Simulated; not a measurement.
# Optical response of GaN, part 2 of 2

Wanted: where GaN starts to absorb, how strongly, and its refractive index. The cell comes from an older database entry, whose edges can differ from later determinations, mostly by under a per cent.

DFT, PBE, plane-wave PAW, default files, scalar-relativistic, independent-particle optical response without local fields.

So far, electronic dielectric constant ε∞, mean over x, y and z (by symmetry where fewer were run): step 3 (spectrum) 5.92.

The database entry behind the starting cell differs from later determinations by our own check (about 0.3 % short, ideal inner coordinate), so it need not match the best structure at ambient conditions.

## 4. Static response with local fields

Perturbation theory gives the static response with local fields and the functional's kernel, and it needs no empty bands.

This step: DFT, PBE, plane-wave PAW, default files, scalar-relativistic, static field response by perturbation theory with local fields.

input.yaml

```yaml
crystal:
  lattice:
    - [3.18, 0.0, 0.0]
    - [-1.59, 2.753960784, 0.0]
    - [0.0, 0.0, 5.166]
  atoms:
    - { symbol: Ga, position: [0.6666666667, 0.3333333333, 0.5] }
    - { symbol: Ga, position: [0.3333333333, 0.6666666667, 0.0] }
    - { symbol: "N", position: [0.6666666667, 0.3333333333, 0.875] }
    - { symbol: "N", position: [0.3333333333, 0.6666666667, 0.375] }
kpoints:
  mp_grid: { grid: [8, 8, 5] }
scf:
  occupations: { method: fixed }
hamiltonian:
  xc: pbe
  pseudopotentials: { kind: paw }
dielectric: {}
```

On the command line:

```
> dft run input.yaml --threads 4 --pin off --max-ram 8192MiB --backend cpu --events-out ev --progress --plain --runs-dir out
```

Numbers of over 12 decimals in the logs are rounded to 6 here.

Log:

```text
[...]
Crystal: 4 atoms, lattice volume = 45.242 Å³
Basis set: ecut = 420 eV, 881 PW (Γ), exchange–correlation on 48×48×72 points (8 copies of the dense FFT grid, shifted against one another)
Bands: 22, of which v1, the nominal top of the filled ones, is band 18 counted from 1 (17 counted from 0)
Symmetry: 12 space group operations
k-points: 93 of 320 (irreducible under 2 space group operations, time reversal used)
[...]
SCF iter   1: F=—  HF=-8335.795235 eV  |F-HF|=—  |Δ(HF+E_count)|=         —  Δρ=8.38e-4  dr2=1.75e-4  ethr=1.77e-3  ⟨swp⟩=4.4  Hψ=7190  notcnv=0  defer=65
[...]
SCF iter   8: F=-8335.796004 eV  HF=-8335.796004 eV  |F-HF|=1.82e-11  |Δ(HF+E_count)|=  5.17e-10  Δρ=2.04e-7  dr2=1.89e-11  ethr=1.00e-12  ⟨swp⟩=3.1  Hψ=8033  notcnv=0
SCF 1 converged in 8 iterations: F = -8335.796004 eV  dr2 = 1.89e-11
[...]
DFPT response loops at Γ: preconditioner auto → Resta (q_TF=auto, 2.626 Å⁻¹)  ε∞=5.5 (no band partly filled); β = 1.00, the filter's whole step (`scf.mixing.beta` (0.50) is not read by the response loops at its default; to damp them type it under 1.00, their step now; it binds the ground state too); Broyden in place of MSR1
── the response to a field inside a basis, on 12×12×8 k-points: an SCF that follows is theirs, and a resumed run solves both again ──
Bands: 19, of which v1, the nominal top of the filled ones, is band 18 counted from 1 (17 counted from 0)
k-points: 168 of 1152 (irreducible under 4 space group operations, time reversal used)
[...]
Eigensolver: Dense (168 Hₖ)
SCF iter   1: F=—  HF=-8335.794789 eV  |F-HF|=—  |Δ(HF+E_count)|=         —  Δρ=4.96e-4  dr2=2.81e-5  ethr=1.00e-1
[...]
SCF iter   5: F=-8335.794807 eV  HF=-8335.794807 eV  |F-HF|=1.34e-9  |Δ(HF+E_count)|=   1.54e-7  Δρ=3.83e-6  dr2=4.33e-9  ethr=9.98e-11
SCF 1 converged in 5 iterations: F = -8335.794807 eV  dr2 = 4.33e-9
[...]
SCF converged after 8 iterations
Free energy (F): -8335.796004 eV
[...]
Internal energy: -8335.796004 eV  (E = F + TS)
E sigma→0 (E₀):  -8335.796004 eV
Fermi energy:    9.852162 eV
[...]
--- Band table (eV; the first three rows and the last of 93) ---
  k-point 0: bands = [... 14 lower, 8.7904, 9.7926, 9.8522, 9.8522, 11.8165, 14.1548, 19.1052, 19.7819]
  k-point 1: bands = [... 14 lower, 8.8872, 8.8872, 9.7463, 9.7463, 12.6957, 14.2294, 18.8385, 19.8261]
  k-point 2: bands = [... 14 lower, 9.1447, 9.1447, 9.4731, 9.4731, 13.8073, 14.2844, 18.4038, 18.6577]
  k-point 92: bands = [... 14 lower, 6.1339, 6.7785, 7.7000, 8.4475, 15.6954, 15.8960, 17.8088, 17.9995]
--- Dielectric response (ions clamped): 3 representative field directions + reference, inside a basis on a mesh of 1152 k-points (Σ response iterations 18) ---
  ε∞ (high-frequency dielectric tensor):
        5.744038    -0.000000     0.000000
       -0.000000     5.744038    -0.000000
        0.000000    -0.000000     5.880797
  Born effective charges Z* (e; rows j = field, columns β = displacement):
    site 0:
         2.62103   -0.00000    0.00000
        -0.00000    2.62103   -0.00000
         0.00000   -0.00000    2.75246
    site 1:
         2.62103   -0.00000    0.00000
        -0.00000    2.62103   -0.00000
         0.00000   -0.00000    2.75246
    site 2:
        -2.62103    0.00000   -0.00000
         0.00000   -2.62103    0.00000
        -0.00000    0.00000   -2.75246
    site 3:
        -2.62103    0.00000   -0.00000
         0.00000   -2.62103    0.00000
        -0.00000   -0.00000   -2.75246
  Z* charge neutrality: 1.997e-3 e pre-enforcement
  solved inside a basis spanned on kpoints, on 12×12×8 k-points, its susceptibility summed on 18×18×10: ε∞ is read to err by 1.7e-2, Z* by 1.5e-2 e (field_mesh: kpoints solves on kpoints); Z* is corrected for what the basis lacks
```

Elapsed: 38 s, on 4 threads of Intel Xeon at 2.80GHz (Skylake/Cascade Lake), shared host; peak memory 1.2 GiB.

Numbers from this step:

* electronic dielectric constant ε∞, mean over x, y and z (by symmetry where fewer were run): 5.790

ε∞ with local fields:

```
5.74 0.00 0.00
0.00 5.74 0.00
0.00 0.00 5.88
```

Diagonal elements. Born, by row:

```csv
atom,Z*xx (e),Z*yy (e),Z*zz (e)
Ga1,2.621,2.621,2.752
Ga2,2.621,2.621,2.752
N3,-2.621,-2.621,-2.752
N4,-2.621,-2.621,-2.752
```

Mean Born charges are Ga +2.66 and N -2.66, against formal valences of +3 and -3. They lie near the ionic values.

## 5. Outcome

```json
{
  "gap on the path": "1.96 eV",
  "least direct gap on the path": "1.96 eV",
  "electronic dielectric constant ε∞, mean over x, y and z (by symmetry where fewer were run) (independent particles)": "5.92",
  "absorption onset, first axis (α over 10⁴ cm⁻¹, or the direct gap if that lies higher)": "1.97 eV",
  "main peak of Im epsilon, first axis": "7.91 eV",
  "photocurrent from vertical transitions in a film 500 nm thick on a perfect mirror (two passes), AM1.5G, no front reflection, all carriers collected": "14.5 mA/cm²",
  "electronic dielectric constant ε∞, mean over x, y and z (by symmetry where fewer were run) (static response with local fields)": "5.79"
}
```

What this shows: At this level (PBE, independent particles) GaN has a mean ε∞ = 5.92 (5.79 with local fields) and n = 2.44 at 1550 nm (E ∥ x); absorption sets in near 2.0 eV, and Im ε peaks at 7.9 eV (E ∥ x). The gap on the path is direct, 1.96 eV. Absorption passes 10⁴ cm⁻¹ from the direct gap on, 1.96 eV, inside the visible range. Distinct maxima of Im ε, read by a parabola through the highest points, lie at 6.62 eV (8.1), 7.91 eV (8.9), 9.06 eV (7.2) and 11.01 eV (7.3) for E ∥ x or y. The static values by axis are 5.88 (xy), 6.00 (z). The f-sum over the summed bands holds 16.5 of the cell's 36 electrons outside the frozen cores, 24 of which lie in bands more than 12 eV below the Fermi level, whose transitions come at higher energies. Up to 22 eV the strength has a mean oscillator energy of 8.8 eV, close to the main peak. A film 1 µm thick would pass 6 % of daylight and look red, dark in transmission (x = 0.641, y = 0.350). A larger true gap would move the edge to shorter wavelengths and change the colour. At 1064 nm the birefringence n(z) − n(x) is +0.025: the crystal is uniaxial positive at this level. In the base spectrum excitons and phonon-assisted transitions are missing, and so are local fields; PBE gaps are as a rule too small, which pulls the onset down and ε∞ up. In the base run ε includes the program's bounded estimate of what the bands above those summed add.

[Logs are printed without paths, hosts, clocks, repeated set-up lines and the standing remarks that a program may print on its own settings, such as how far it seeks lower states.]

[Hosts, paths, dates, database ids (printed as entryN), source tags and the programs' standing remarks are cut or masked in the printed files.]
